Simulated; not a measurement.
# The complex Be_Al-H in AlP (F-43m) at charge 0

Wanted: the geometry of Be_Al-H at charge 0 in AlP (F-43m), and the states that it brings. We take a cell of 64 host atoms with 1 Be put on a site of the host and 1 H added.

Calculated with an electronic-structure code; plane-wave PAW DFT, PBE; relaxation and single points of a defect supercell.

## Step 1: Starting point

The cell holds 65 atoms: 31 Al, 32 P, 1 Be and 1 H. Cell: a = 11.014 Å, b = 11.014 Å, c = 11.014 Å, α = 90.0°, β = 90.0°, γ = 90.0°. It derives from AlP (space group F-43m). Nearest the centre at fractional (0.500, 0.500, 0.500): Be57 at 0.00 Å, H65 at 0.94 Å, P46 at 2.38 Å, P8 at 2.38 Å, P53 at 2.38 Å, P31 at 2.38 Å, Al19 at 3.89 Å, Al27 at 3.89 Å.

Known beforehand: the electronic dielectric constant, 8.12, and the static one, 10.38, from a response run on this crystal (DFPT, PBE) at that run's own cell.

The cell's shortest repeat is 11.0 Å.

## Step 2: Relaxing the atoms, PBE

Random displacements of about 0.05 Å break the site symmetry at the start, so that the relaxation can reach a distorted minimum if there is one. Forces are taken at the zone centre alone.

The input, q0.relax_smeared/input.yaml:

```yaml
crystal:
  lattice:
    - [11.01445076, 0.0, 0.0]
    - [0.0, 0.0, -11.01445076]
    - [0.0, 11.01445076, 0.0]
  atoms:
    - { symbol: Al, position: [0.0, 0.0, 0.0] }
    - { symbol: Al, position: [0.0, 0.25, 0.25] }
    - { symbol: Al, position: [0.25, 0.0, 0.25] }
    - { symbol: Al, position: [0.25, 0.25, 0.0] }
    - { symbol: P, position: [0.125, 0.125, 0.375] }
    - { symbol: P, position: [0.125, 0.375, 0.125] }
    - { symbol: P, position: [0.375, 0.125, 0.125] }
    - { symbol: P, position: [0.375, 0.375, 0.375] }
    - { symbol: Al, position: [0.0, 0.0, 0.5] }
    - { symbol: Al, position: [0.0, 0.25, 0.75] }
    - { symbol: Al, position: [0.25, 0.0, 0.75] }
    - { symbol: Al, position: [0.25, 0.25, 0.5] }
    - { symbol: P, position: [0.125, 0.125, 0.875] }
    - { symbol: P, position: [0.125, 0.375, 0.625] }
    - { symbol: P, position: [0.375, 0.125, 0.625] }
    - { symbol: P, position: [0.375, 0.375, 0.875] }
    - { symbol: Al, position: [0.0, 0.5, 0.0] }
    - { symbol: Al, position: [0.0, 0.75, 0.25] }
    - { symbol: Al, position: [0.25, 0.5, 0.25] }
    - { symbol: Al, position: [0.25, 0.75, 0.0] }
    - { symbol: P, position: [0.125, 0.625, 0.375] }
    - { symbol: P, position: [0.125, 0.875, 0.125] }
    - { symbol: P, position: [0.375, 0.625, 0.125] }
    - { symbol: P, position: [0.375, 0.875, 0.375] }
    - { symbol: Al, position: [0.0, 0.5, 0.5] }
    - { symbol: Al, position: [0.0, 0.75, 0.75] }
    - { symbol: Al, position: [0.25, 0.5, 0.75] }
    - { symbol: Al, position: [0.25, 0.75, 0.5] }
    - { symbol: P, position: [0.125, 0.625, 0.875] }
    - { symbol: P, position: [0.125, 0.875, 0.625] }
    - { symbol: P, position: [0.375, 0.625, 0.625] }
    - { symbol: P, position: [0.375, 0.875, 0.875] }
    - { symbol: Al, position: [0.5, 0.0, 0.0] }
    - { symbol: Al, position: [0.5, 0.25, 0.25] }
    - { symbol: Al, position: [0.75, 0.0, 0.25] }
    - { symbol: Al, position: [0.75, 0.25, 0.0] }
    - { symbol: P, position: [0.625, 0.125, 0.375] }
    - { symbol: P, position: [0.625, 0.375, 0.125] }
    - { symbol: P, position: [0.875, 0.125, 0.125] }
    - { symbol: P, position: [0.875, 0.375, 0.375] }
    - { symbol: Al, position: [0.5, 0.0, 0.5] }
    - { symbol: Al, position: [0.5, 0.25, 0.75] }
    - { symbol: Al, position: [0.75, 0.0, 0.75] }
    - { symbol: Al, position: [0.75, 0.25, 0.5] }
    - { symbol: P, position: [0.625, 0.125, 0.875] }
    - { symbol: P, position: [0.625, 0.375, 0.625] }
    - { symbol: P, position: [0.875, 0.125, 0.625] }
    - { symbol: P, position: [0.875, 0.375, 0.875] }
    - { symbol: Al, position: [0.5, 0.5, 0.0] }
    - { symbol: Al, position: [0.5, 0.75, 0.25] }
    - { symbol: Al, position: [0.75, 0.5, 0.25] }
    - { symbol: Al, position: [0.75, 0.75, 0.0] }
    - { symbol: P, position: [0.625, 0.625, 0.375] }
    - { symbol: P, position: [0.625, 0.875, 0.125] }
    - { symbol: P, position: [0.875, 0.625, 0.125] }
    - { symbol: P, position: [0.875, 0.875, 0.375] }
    - { symbol: Be, position: [0.5, 0.5, 0.5] }
    - { symbol: Al, position: [0.5, 0.75, 0.75] }
    - { symbol: Al, position: [0.75, 0.5, 0.75] }
    - { symbol: Al, position: [0.75, 0.75, 0.5] }
    - { symbol: P, position: [0.625, 0.625, 0.875] }
    - { symbol: P, position: [0.625, 0.875, 0.625] }
    - { symbol: P, position: [0.875, 0.625, 0.625] }
    - { symbol: P, position: [0.875, 0.875, 0.875] }
    - { symbol: H, position: [0.450467, 0.450467, 0.450467] }
  host:
    repeats: [2, 2, 2]
    atoms:
      - { symbol: Al, position: [0.0, 0.0, 0.0] }
      - { symbol: Al, position: [0.0, 0.5, 0.5] }
      # ... 6 more atoms of the perfect host
basis:
  ecutwfc: 420
  xc_grid: 2
hamiltonian:
  xc: pbe
kpoints:
  mp_grid: { grid: [1, 1, 1] }
scf:
  occupations: { method: fermi_dirac, width: 0.01 }
  max_iter: 60
output:
  forces: true
  charged_corrections:
    epsilon: 8.12
    static_epsilon: 10.38
    defect_position: [0.5, 0.5, 0.5]
relax:
  f_tol: 0.01
  max_steps: 80
  random_displacement: { amplitude: 0.05, seed: 8076 }
checkpoint:
  write: "../q0.relax_smeared.run"
  compress: false
  write_wavefunctions: true
  write_every: 100000
```

Run with:

```bash
dft run input.yaml --threads 4 --pin off --max-ram 7536MiB --backend cpu --events-out ev --progress --plain --runs-dir out
```

Numbers of over 12 decimals in the logs are rounded to 6 here.

Output:

```text
[... repeated set-up lines and file paths are left out, and long positions are rounded to six places ...]
Engine: dft, aarch64-unknown-linux-gnu
Pseudopotentials: kind: paw
Pseudopotential: Al, paw, valence charge 3, recommended cutoff 420 eV (normal), Al.paw
Pseudopotential: P, paw, valence charge 5, recommended cutoff 420 eV (normal), P.paw
Pseudopotential: Be, paw, valence charge 2, recommended cutoff 420 eV (normal), Be.paw
Pseudopotential: H, paw, valence charge 1, recommended cutoff 420 eV (normal), H.paw
Functional definition: PBE
  parameter kappa = 0.804
  parameter beta = 0.066725
  exchange = pbe_x(kappa = kappa, mu = beta*pi^2/3)
  correlation = pbe_c(beta = beta)
Crystal: 65 atoms, lattice volume = 1336.253 Å³
Basis set: ecut = 420 eV, 26001 PW (Γ), exchange–correlation on 150×150×150 points (8 copies of the dense FFT grid, shifted against one another)
Bands: 193, of which v1, the nominal top of the filled ones, is band 128 counted from 1 (127 counted from 0)
Symmetry: 1 space group operations
k-points: 1
Non-local potential: Al, projectors of the file, l = 0: 2, l = 1: 2, l = 2: 1
Non-local potential: P, projectors of the file, l = 0: 2, l = 1: 2, l = 2: 2
Non-local potential: Be, projectors of the file, l = 0: 2, l = 1: 2, l = 2: 1
Non-local potential: H, projectors of the file, l = 0: 2, l = 1: 1
PAW form: soft (Blöchl's): semilocal exchange-correlation on the pseudo side does not see the compensation charge
PAW one-centre angular grid: Al, 110 points (default); XC on 64 Gauss nodes
PAW one-centre angular grid: P, 110 points (default); XC on 64 Gauss nodes
PAW one-centre angular grid: Be, 110 points (default); XC on 64 Gauss nodes
PAW one-centre angular grid: H, 110 points (default); XC on 64 Gauss nodes
Initial density: superposition of atomic densities (neutral atoms: chi_scale 0, normalization atom), corrected by the library's trained network
Initial wavefunctions: pseudopotential atomic-orbital guess
Functional: x = pbe(κ = 0.804, μ = 0.219515), c = pbe(β = 0.066725)
SCF iter   1: F=—  HF=-40983.068038 eV  |F-HF|=—  |Δ(HF+E_count)|=         —  Δρ=4.05e-3  dr2=8.70e-1  ethr=1.77e-3  ⟨swp⟩=8.0  Hψ=1053  notcnv=0  defer=48
preconditioner: auto → Resta (q_TF=auto, 2.071 Å⁻¹)  ε∞=4.7  [insulator: Δε(μ)=1.403 eV  Ē_g=8.463 eV  σ=0.010 eV  W_gap=1.00  n_scr=202 (ndim 8)  ℏωp=16.3 eV  f_vac=0.000  D(μ)=0.00/eV (n_scr^D=0)  ε∞_Penn≈4.7]
SCF iter   2: F=—  HF=-40982.864849 eV  |F-HF|=—  |Δ(HF+E_count)|=   2.03e-1  Δρ=2.13e-3  dr2=1.43e-1  ethr=3.40e-4  ⟨swp⟩=3.0  Hψ=358  notcnv=0  defer=61
SCF iter   3: F=—  HF=-40982.820745 eV  |F-HF|=—  |Δ(HF+E_count)|=   4.41e-2  Δρ=6.67e-4  dr2=8.89e-3  ethr=5.59e-5  ⟨swp⟩=4.0  Hψ=272  notcnv=0  defer=61
SCF iter   4: F=—  HF=-40982.819015 eV  |F-HF|=—  |Δ(HF+E_count)|=   1.73e-3  Δρ=1.35e-4  dr2=4.42e-4  ethr=3.47e-6  ⟨swp⟩=3.0  Hψ=358  notcnv=0  defer=61
SCF iter   5: F=—  HF=-40982.818524 eV  |F-HF|=—  |Δ(HF+E_count)|=   4.91e-4  Δρ=4.90e-5  dr2=4.71e-5  ethr=1.72e-7  ⟨swp⟩=2.0  Hψ=260  notcnv=0  defer=61
SCF iter   6: F=—  HF=-40982.818536 eV  |F-HF|=—  |Δ(HF+E_count)|=   1.24e-5  Δρ=1.02e-5  dr2=2.62e-6  ethr=1.84e-8  ⟨swp⟩=2.0  Hψ=260  notcnv=0  defer=61
SCF iter   7: F=-40982.818538 eV  HF=-40982.818538 eV  |F-HF|=2.63e-8  |Δ(HF+E_count)|=   1.49e-6  Δρ=3.28e-6  dr2=2.94e-7  ethr=9.77e-10  ⟨swp⟩=5.0  Hψ=581  notcnv=0
SCF 1 converged in 7 iterations: F = -40982.818538 eV  dr2 = 2.94e-7
  greatest PAW one-centre occupation: 0.785 electrons in one spin orbital (limit 2), on the P atom at site 7 (counted from 0), in its partial waves of l = 0
relax step   1: F+E_penalty+E_count = -40982.81853769 eV  Δ(F+E_penalty+E_count) = +0.000e0 eV  max|allowed force component| = 1.321e1 eV/Å  Δτ_max = 0.0000 Å  (7 SCF iters, dr2 threshold 2.50e-6 eV, accepted)
[... the SCF cycles and remarks between the steps are left out from here to the last step ...]
relax step   2: F+E_penalty+E_count = -40987.33092817 eV  Δ(F+E_penalty+E_count) = -4.512e0 eV  max|allowed force component| = 4.334e0 eV/Å  Δτ_max = 0.1947 Å  (6 SCF iters, dr2 threshold 1.00e-4 eV, accepted)
relax step   3: F+E_penalty+E_count = -40988.36812564 eV  Δ(F+E_penalty+E_count) = -1.037e0 eV  max|allowed force component| = 1.868e0 eV/Å  Δτ_max = 0.1142 Å  (4 SCF iters, dr2 threshold 1.00e-4 eV, accepted)
relax step   4: F+E_penalty+E_count = -40988.87575218 eV  Δ(F+E_penalty+E_count) = -5.076e-1 eV  max|allowed force component| = 5.741e-1 eV/Å  Δτ_max = 0.1978 Å  (4 SCF iters, dr2 threshold 1.00e-4 eV, accepted)
relax step   5: F+E_penalty+E_count = -40988.95129331 eV  Δ(F+E_penalty+E_count) = -7.554e-2 eV  max|allowed force component| = 2.261e-1 eV/Å  Δτ_max = 0.1154 Å  (4 SCF iters, dr2 threshold 3.11e-5 eV, accepted)
relax step   6: F+E_penalty+E_count = -40988.97900225 eV  Δ(F+E_penalty+E_count) = -2.771e-2 eV  max|allowed force component| = 7.595e-2 eV/Å  Δτ_max = 0.1094 Å  (5 SCF iters, dr2 threshold 4.83e-6 eV, accepted)
relax step   7: F+E_penalty+E_count = -40988.98022642 eV  Δ(F+E_penalty+E_count) = -1.224e-3 eV  max|allowed force component| = 4.707e-2 eV/Å  Δτ_max = 0.0505 Å  (5 SCF iters, dr2 threshold 6.51e-7 eV, accepted)
relax step   8: F+E_penalty+E_count = -40988.98152273 eV  Δ(F+E_penalty+E_count) = -1.296e-3 eV  max|allowed force component| = 2.880e-3 eV/Å  Δτ_max = 0.0177 Å  (5 SCF iters, dr2 threshold 2.50e-7 eV, accepted)
iter 1 solved again at ethr=3.68e-11 eV; its pass at ethr=3.10e-3 eV (dr2=9.42e-8 eV) is discarded
SCF iter   1: F=—  HF=-40988.981265 eV  |F-HF|=—  |Δ(HF+E_count)|=         —  Δρ=2.30e-6  dr2=1.05e-7  ethr=3.68e-11  ⟨swp⟩=3.0  Hψ=707  notcnv=0  defer=61
SCF iter   2: F=—  HF=-40988.981523 eV  |F-HF|=—  |Δ(HF+E_count)|=   2.58e-4  Δρ=1.28e-6  dr2=3.59e-8  ethr=3.68e-11  ⟨swp⟩=3.0  Hψ=747  notcnv=0
SCF iter   3: F=-40988.981523 eV  HF=-40988.981523 eV  |F-HF|=6.00e-9  |Δ(HF+E_count)|=   1.13e-8  Δρ=7.72e-7  dr2=1.41e-8  ethr=1.40e-11  ⟨swp⟩=2.0  Hψ=458  notcnv=0
SCF 9 converged in 3 iterations: F = -40988.981523 eV  dr2 = 1.41e-8
relax step   9: F+E_penalty+E_count = -40988.98152274 eV  Δ(F+E_penalty+E_count) = -1.504e-8 eV  max|allowed force component| = 2.876e-3 eV/Å  Δτ_max = 0.0000 Å  (3 SCF iters, accepted)
NSCF: frozen V_eff on 1 k-points
the band table was solved once a step of the walk had ended and its energy, with any forces and stress, was formed, with the checks that follow a solve (1186 applications of the Hamiltonian). They found nothing against the state; [...]
SCF converged after 3 iterations
Free energy (F): -40988.981523 eV
Harris-Foulkes:  -40988.981523 eV  (|F-HF|=6.00e-9)
Internal energy: -40988.981523 eV  (E = F + TS)
E sigma→0 (E₀):  -40988.981523 eV
Fermi energy:    5.530990 eV
--- Per-component energies (eV) ---
  E_band       = 101.866144
  E_kinetic    = 3001.853381
  E_local      = -2739.626457  (includes V_loc(G=0)·N_el)
  E_nonlocal   = 1415.836305
  E_hartree    = 830.030462
  E_xc         = -3231.476885
  E_vxc        = -2876.472614  (∫ρ·V_xc dr)
  E_paw        = -32771.313914  (= ΣΔE_a)
  E_vpaw       = -359.784072  (= ΣTr[D̂ρ^β])
  E_aug_tail   = -0.001210  (compensation charges beyond the density's cutoff)
  E_ewald      = -7494.283205
  E_smearing   = -0.000000  (= −TS)
  E_closure    = 0.000000  (closes the sum)
  Σ components = -40988.981523   (vs F -40988.981523, Δ=0.00e0)
--- Forces (eV/Å), atoms counted from 1 ---
  atom   1  Al     0.00036136    -0.00000050     0.00025033
  atom   2  Al    -0.00051086     0.00030436     0.00013060
  [... 5 atoms left out ...]
  atom   8  P     -0.00038277    -0.00084042     0.00029996
  [... 10 atoms left out ...]
  atom  19  Al     0.00120454     0.00124715    -0.00187253
  [... 7 atoms left out ...]
  atom  27  Al    -0.00030927    -0.00058600    -0.00024131
  [... 3 atoms left out ...]
  atom  31  P     -0.00287569     0.00177522    -0.00126448
  [... 10 atoms left out ...]
  atom  42  Al    -0.00018014    -0.00074862     0.00040209
  [... 1 atom left out ...]
  atom  44  Al    -0.00105092    -0.00025734     0.00017773
  [... 1 atom left out ...]
  atom  46  P      0.00167202     0.00170471     0.00272558
  [... 6 atoms left out ...]
  atom  53  P      0.00170667    -0.00275044    -0.00108645
  [... 3 atoms left out ...]
  atom  57  Be    -0.00218061    -0.00157250     0.00155836
  [... 7 atoms left out ...]
  atom  65  H      0.00197402     0.00117949    -0.00036362
  max |Σ_I F_I| component: 2.94e-6 eV/Å
--- Band table (eV) ---
  k-point 0: bands = ["-6.6128", "-6.0562", "-5.7195", "-5.7194", [... 185 left out ...] "10.7242", "10.7243", "10.7468", "10.7783"]
--- Relaxed structure (9 steps of the walk, 9 accepted, 0 SCFs on fresh bases) ---
  F+E_penalty+E_count = -40988.98152274 eV   max|allowed force component| = 2.876e-3 eV/Å
  atoms:
    - { symbol: Al, position: [-8.43860514629223e-5, -4.932492308342866e-6, -0.000457] }
    - { symbol: Al, position: [-0.001597, 0.249811, 0.249359] }
    [... 5 atoms left out ...]
    - { symbol: P, position: [0.357791, 0.357955, 0.357478] }
    [... 10 atoms left out ...]
    - { symbol: Al, position: [0.243605, 0.502983, 0.243242] }
    [... 7 atoms left out ...]
    - { symbol: Al, position: [0.255028, 0.501520, 0.748221] }
    [... 3 atoms left out ...]
    - { symbol: P, position: [0.383235, 0.621094, 0.620635] }
    [... 10 atoms left out ...]
    - { symbol: Al, position: [0.501442, 0.255074, 0.748218] }
    [... 1 atom left out ...]
    - { symbol: Al, position: [0.748626, 0.255071, 0.501075] }
    [... 1 atom left out ...]
    - { symbol: P, position: [0.621015, 0.383267, 0.620625] }
    [... 6 atoms left out ...]
    - { symbol: P, position: [0.621018, 0.621089, 0.382826] }
    [... 3 atoms left out ...]
    - { symbol: Be, position: [0.531088, 0.531123, 0.530677] }
    [... 7 atoms left out ...]
    - { symbol: H, position: [0.432278, 0.432874, 0.432226] }
```

The job ended after 41 s (4 threads of Arm Neoverse V2, shared host; peak memory 1.2 GiB; 2.5 min of CPU time).

Step by step:

```
step  energy less that of the first step (eV)  largest force component (eV/Å)
   1                                   0.0000                         13.2105
   2                                  -4.5124                          4.3345
   3                                  -5.5496                          1.8675
   4                                  -6.0572                          0.5741
   5                                  -6.1328                          0.2261
   6                                  -6.1605                          0.0760
   7                                  -6.1617                          0.0471
   8                                  -6.1630                          0.0029
   9                                  -6.1630                          0.0029
```

The atoms that moved most (Å, from the sites as typed, ahead of the random displacement, the mean shift of all atoms taken out):

| atom | dx | dy | dz | length |
| --- | --- | --- | --- | --- |
| Be57 | 0.343 | 0.342 | -0.342 | 0.593 |
| H65 | -0.200 | -0.197 | 0.194 | 0.341 |
| P8 | -0.189 | -0.189 | 0.188 | 0.327 |
| P31 | 0.091 | -0.044 | 0.044 | 0.110 |
| P53 | -0.044 | 0.091 | 0.044 | 0.110 |
| P46 | -0.044 | -0.044 | -0.090 | 0.110 |
| Al19 | -0.070 | -0.070 | -0.032 | 0.104 |
| Al12 | -0.070 | 0.032 | 0.070 | 0.104 |

The largest force component ends at 0.0029 eV/Å, within the tolerance of 0.01 eV/Å. The energy fell by 6.16 eV, counted from the randomly displaced start.

Neighbours of the ideal centre at the end:

| atom | distance (Å) |
| --- | --- |
| Be57 | 0.591 |
| H65 | 1.289 |
| P46 | 2.279 |
| P31 | 2.280 |
| P53 | 2.285 |
| P8 | 2.714 |
| Al42 | 3.841 |
| Al27 | 3.841 |
| Al44 | 3.844 |
| Al28 | 3.845 |
| Al51 | 3.847 |
| Al50 | 3.848 |
| Al59 | 3.885 |
| Al58 | 3.886 |
| Al60 | 3.888 |

Neighbours of the added atoms: H65: P8 1.43, Be57 1.88, P31 2.98 Å.

(Continued in part 2 of 2.)

[Logs are printed without paths, hosts, clocks, repeated set-up lines and the standing remarks that a program may print on its own settings, such as how far it seeks lower states.]

[Hosts, paths, dates, database ids (printed as entryN), source tags and the programs' standing remarks are cut or masked in the printed files.]

[A defect's name tells the site on which it was built; relaxed atoms can leave that site.]

[For some hosts the program warned that the k-mesh of the response run may be too coarse for force constants and the static dielectric constant; such warnings are not shown here.]
